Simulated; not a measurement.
# CdCl2: complex band structure, part 3 of 3

How good a tunnel barrier is CdCl2, and along which direction does it leak most?

PBE DFT, plane waves, PAW files (the session's first sound run).

So far, gap on path (eV): step 2 (band edges, PBE) 2.98; step 9 (LDA) 2.64.

### Step 10. Complex bands at another level

This step: LDA DFT, plane waves, PAW files; complex bands by layer matching along the plane's normal.

The complex bands at that level, over its own gap, at (0, 0) and (0.5, 0).

Contents of input.yaml:

```yaml
crystal:
  lattice:
    - [5.1672395287, 0.0, 0.0]
    - [0.0300262587, 4.1120030205, 0.0]
    - [-0.017829272, -0.006428225, 4.1152643223]
  atoms:
    - { symbol: Cd, position: [0.00715442, 0.16512166, 0.15918511] }
    - { symbol: Cl, position: [0.7337574, 0.66962186, 0.16628932] }
    - { symbol: Cl, position: [0.27967016, 0.17936448, 0.66166458] }
kpoints:
  mp_grid: { grid: [5, 6, 6] }
scf:
  occupations: { method: fixed }
hamiltonian:
  xc: lda
output:
  eigenvalues: true
  transmission:
    leads: [[0, 0]]
    kpoints: [[0.0, 0.0], [0.5, 0.0]]
    e_range: [-1.0, 3.64]
    de: 0.09
```

Command:

```sh
$ dft run input.yaml --threads 2 --pin off --max-ram 4096MiB --backend cpu --events-out ev --progress --plain --runs-dir out
```

Numbers of over 12 decimals in the logs are rounded to 6 here.

The log of the run:

```text
[...]
Crystal: 3 atoms, lattice volume = 87.440 Å³
Basis set: ecut = 420 eV, 1689 PW (Γ)
Bands: 21, of which v1, the nominal top of the filled ones, is band 17 counted from 1 (16 counted from 0)
Symmetry: 1 space group operations
[...]
k-points: 92 of 180 (time reversal used)
[...]
SCF iter   1: F=—  HF=-10208.829827 eV  |F-HF|=—  |Δ(HF+E_count)|=         —  Δρ=7.44e-3  dr2=4.91e-2  ethr=1.77e-3  ⟨swp⟩=4.5  Hψ=7784  notcnv=0  defer=166
[...]
SCF iter   7: F=-10208.813566 eV  HF=-10208.813566 eV  |F-HF|=8.74e-9  |Δ(HF+E_count)|=   1.38e-7  Δρ=3.12e-6  dr2=1.01e-8  ethr=2.94e-10  ⟨swp⟩=5.2  Hψ=6594  notcnv=0
SCF 1 converged in 7 iterations: F = -10208.813566 eV  dr2 = 1.01e-8
[...]
transmission: 6 of 12 steps passed
transmission: 12 of 12 steps passed
SCF converged after 7 iterations
Free energy (F): -10208.813566 eV
[...]
Internal energy: -10208.813566 eV  (E = F + TS)
E sigma→0 (E₀):  -10208.813566 eV
Fermi energy:    2.006258 eV
[...]
--- Band table (eV; the first three rows and the last of 92) ---
  k-point 0: bands = [... 13 lower, 0.5784, 1.9196, 2.0035, 2.0063, 4.6460, 7.7376, 9.8323, 11.3598]
  k-point 1: bands = [... 13 lower, 0.6734, 1.6098, 1.7679, 1.9599, 5.2325, 8.1540, 9.8828, 11.3481]
  k-point 2: bands = [... 13 lower, 0.8945, 1.0786, 1.3543, 1.8395, 6.2133, 8.9980, 9.5523, 11.4685]
  k-point 91: bands = [... 13 lower, 0.8044, 1.2254, 1.6366, 1.8445, 6.4257, 8.6066, 10.1836, 10.4417]
--- Transmission ---
  basis      : 183 plane waves across, 6 finite elements along
  points     : 2, as listed
[...]
crystal 0  : Cl2Cd1, at the sites [0, 0], period 4.1153 Å: whole cells are its period
[...]
channels       : 0.000000e0 a spin
[...]
slowest decay  : 0.2450 /Å at (0.0000, 0.0000)
```

It took 30 s on 2 threads of Intel Xeon 6975P-C (Granite Rapids), shared host; peak memory 0.57 GiB.

This step gave:

```yaml
level_to_which_the_leads_are_filled: 1.320 eV from the Fermi level
decay_constant_at_the_filling_level_zone_centre: 0.245 Å⁻¹
decay_constant_at_the_filling_level_slowest_listed_point: 0.245 Å⁻¹
```

K parallel (0, 0); values up to 1.5 1/Å, a degenerate pair printed once or twice; energies at which all values exceed this have no row. Table of Im kz of the slowest decaying states by energy, zero at the highest filled level on the SCF mesh:

| energy (eV) | decay 1 (Å⁻¹) | decay 2 (Å⁻¹) | decay 3 (Å⁻¹) | decay 4 (Å⁻¹) |
| --- | --- | --- | --- | --- |
| -1.0000 | 0.262 | 1.09 | 1.29 | 1.35 |
| -0.7300 | 0.243 | 0.315 | 1.07 | 1.30 |
| -0.4600 | 0.248 | 0.353 | 1.05 | 1.25 |
| -0.2800 | 0.104 | 0.372 | 1.04 | 1.21 |
| -0.0100 | 0.182 | 0.389 | 1.02 | 1.13 |
| 0.2600 | 0.162 | 0.392 | 0.662 | 0.974 |
| 0.5300 | 0.210 | 0.458 | 0.894 | 0.969 |
| 0.7100 | 0.228 | 0.493 | 0.927 | 0.952 |
| 0.9800 | 0.242 | 0.540 | 0.923 | 0.962 |
| 1.2500 | 0.246 | 0.545 | 0.621 | 0.887 |
| 1.5200 | 0.240 | 0.534 | 0.734 | 0.828 |
| 1.7900 | 0.225 | 0.530 | 0.802 | 1.01 |
| 1.9700 | 0.209 | 0.528 | 0.815 | 1.02 |
| 2.2400 | 0.172 | 0.522 | 0.838 | 1.02 |
| 2.5100 | 0.104 | 0.515 | 0.872 | 1.02 |
| 2.7800 | 0.505 | 0.928 | 0.929 | 1.02 |
| 2.9600 | 0.497 | 0.869 | 0.944 | 1.02 |
| 3.2300 | 0.483 | 0.821 | 0.944 | 1.01 |
| 3.5000 | 0.466 | 0.786 | 0.935 | 1.01 |

K parallel (0.5, 0); values up to 1.5 1/Å, a degenerate pair printed once or twice; energies at which all values exceed this have no row. Im kz of the slowest decaying states against energy, zero at the highest filled level on the SCF mesh:

```csv
energy (eV),decay 1 (Å⁻¹),decay 2 (Å⁻¹),decay 3 (Å⁻¹),decay 4 (Å⁻¹)
-1.00,0.0484,0.514,0.922,0.940
-0.82,0.299,0.469,0.805,0.872
-0.64,0.394,0.529,0.642,0.800
-0.46,0.276,0.365,0.668,0.720
-0.28,0.209,0.367,0.641,0.767
-0.10,0.372,0.411,0.411,0.585
-0.01,0.419,0.444,0.481,0.571
0.08,0.423,0.495,0.530,0.563
0.26,0.425,0.562,0.564,0.597
0.44,0.425,0.567,0.609,0.643
0.62,0.424,0.575,0.640,0.678
0.80,0.424,0.582,0.661,0.706
0.98,0.423,0.589,0.676,0.728
1.16,0.421,0.594,0.657,0.716
1.43,0.418,0.601,0.628,0.763
1.61,0.416,0.605,0.614,0.779
1.79,0.412,0.600,0.607,0.790
1.97,0.408,0.585,0.608,0.799
2.15,0.403,0.569,0.609,0.805
2.33,0.397,0.551,0.609,0.810
2.51,0.390,0.531,0.608,0.812
2.69,0.382,0.509,0.606,0.814
2.87,0.372,0.483,0.603,0.814
3.05,0.361,0.454,0.600,0.812
3.23,0.349,0.419,0.595,0.810
3.41,0.333,0.377,0.589,0.807
3.59,0.315,0.323,0.582,0.802
```

At the listed wavevectors the last open channel is at -0.01 eV and the next at +2.69 eV on the grid. At +1.34 eV, the grid energy nearest the filling level (the middle of the gap on the SCF mesh), the slowest state at the listed wavevectors decays with κ = 0.245 Å⁻¹, its amplitude falling by e over 4.1 Å; the first such run, plane (010), gave 0.269 Å⁻¹.

### Step 11. A check of the settings

This step: PBE DFT, plane waves, PAW files; complex bands by layer matching along the plane's normal; changed: output.transmission.leads = [[0, 6]], scf.max_iter = 80.

This run repeats an earlier one, its twin (the complex run, plane (010)), with two settings changed (output.transmission.leads, scf.max_iter; files written aside). The setting was drawn as a possible misstep, on purpose. Where the input is shown as a difference, that is against the step before, not the twin.

input.yaml, the sections that differ from step 10:

```yaml
scf:
  occupations: { method: fixed }
  max_iter: 80
hamiltonian:
  xc: pbe
output:
  eigenvalues: true
  transmission:
    leads: [[0, 6]]
    kpoints: [[0.0, 0.0], [0.5, 0.0]]
    e_range: [-1.0, 3.98]
    de: 0.1
# crystal, kpoints: as in step 10
```

The log of the run:

```text
Error: inconsistent input (output.transmission.leads, crystal): the lead [0, 6] names a site that the cell does not have: it has 3, counted from 0.
List the leads and leave barriers out. Name each by two sites of one ion a step apart, counted from 0. A search, which can't tell a lead from a barrier or a film with its gap, finds:
  [0, 0]  Cl2Cd1, period 4.1153 Å from a height of 2.39 Å
```

The job ended after 0.1 s (2 threads; peak memory 0.12 GiB).

The input was rejected at the start.

The program's message: “Error: inconsistent input (output.transmission.leads, crystal): the lead [0, 6] names a site that the cell does not have: it has 3, counted from 0.”

The change that led to it: output.transmission.leads = [[0, 6]].

### Step 12. Results

```json
{"band gap": "2.98 eV", "least decay constant at mid-gap, normal to (010)": "0.269 Å⁻¹", "least decay constant at mid-gap, normal to (001)": "0.303 Å⁻¹", "least decay constant at mid-gap, normal to (100)": "0.270 Å⁻¹", "least decay constant on a mesh, normal to (010)": "0.269 Å⁻¹", "least decay constant on a mesh, normal to (001)": "0.303 Å⁻¹", "least decay constant on a mesh, normal to (100)": "0.270 Å⁻¹", "least decay constant, LDA": "0.245 Å⁻¹"}
```

In words: With PBE, the slowest decay at the wavevectors tried is κ = 0.269 Å⁻¹, normal to (010). Through such a film the transmission near mid-gap falls as exp(−2κd), a factor of ten every 4.3 Å. The directions tried decay at nearly the same rate. A free electron under a barrier of half the gap would need a mass of 0.19 mₑ to decay at this rate. With LDA the gap goes from 2.98 to 2.64 eV and the decay constant, over the first 2 listed wavevectors, from 0.269 to 0.245 Å⁻¹. A semilocal functional narrows gaps, so real decay constants are likely larger.

[Logs are printed without paths, hosts, clocks, repeated set-up lines and the standing remarks that a program may print on its own settings, such as how far it seeks lower states.]

[Hosts, paths, dates, database ids (printed as entryN), source tags and the programs' standing remarks are cut or masked in the printed files.]
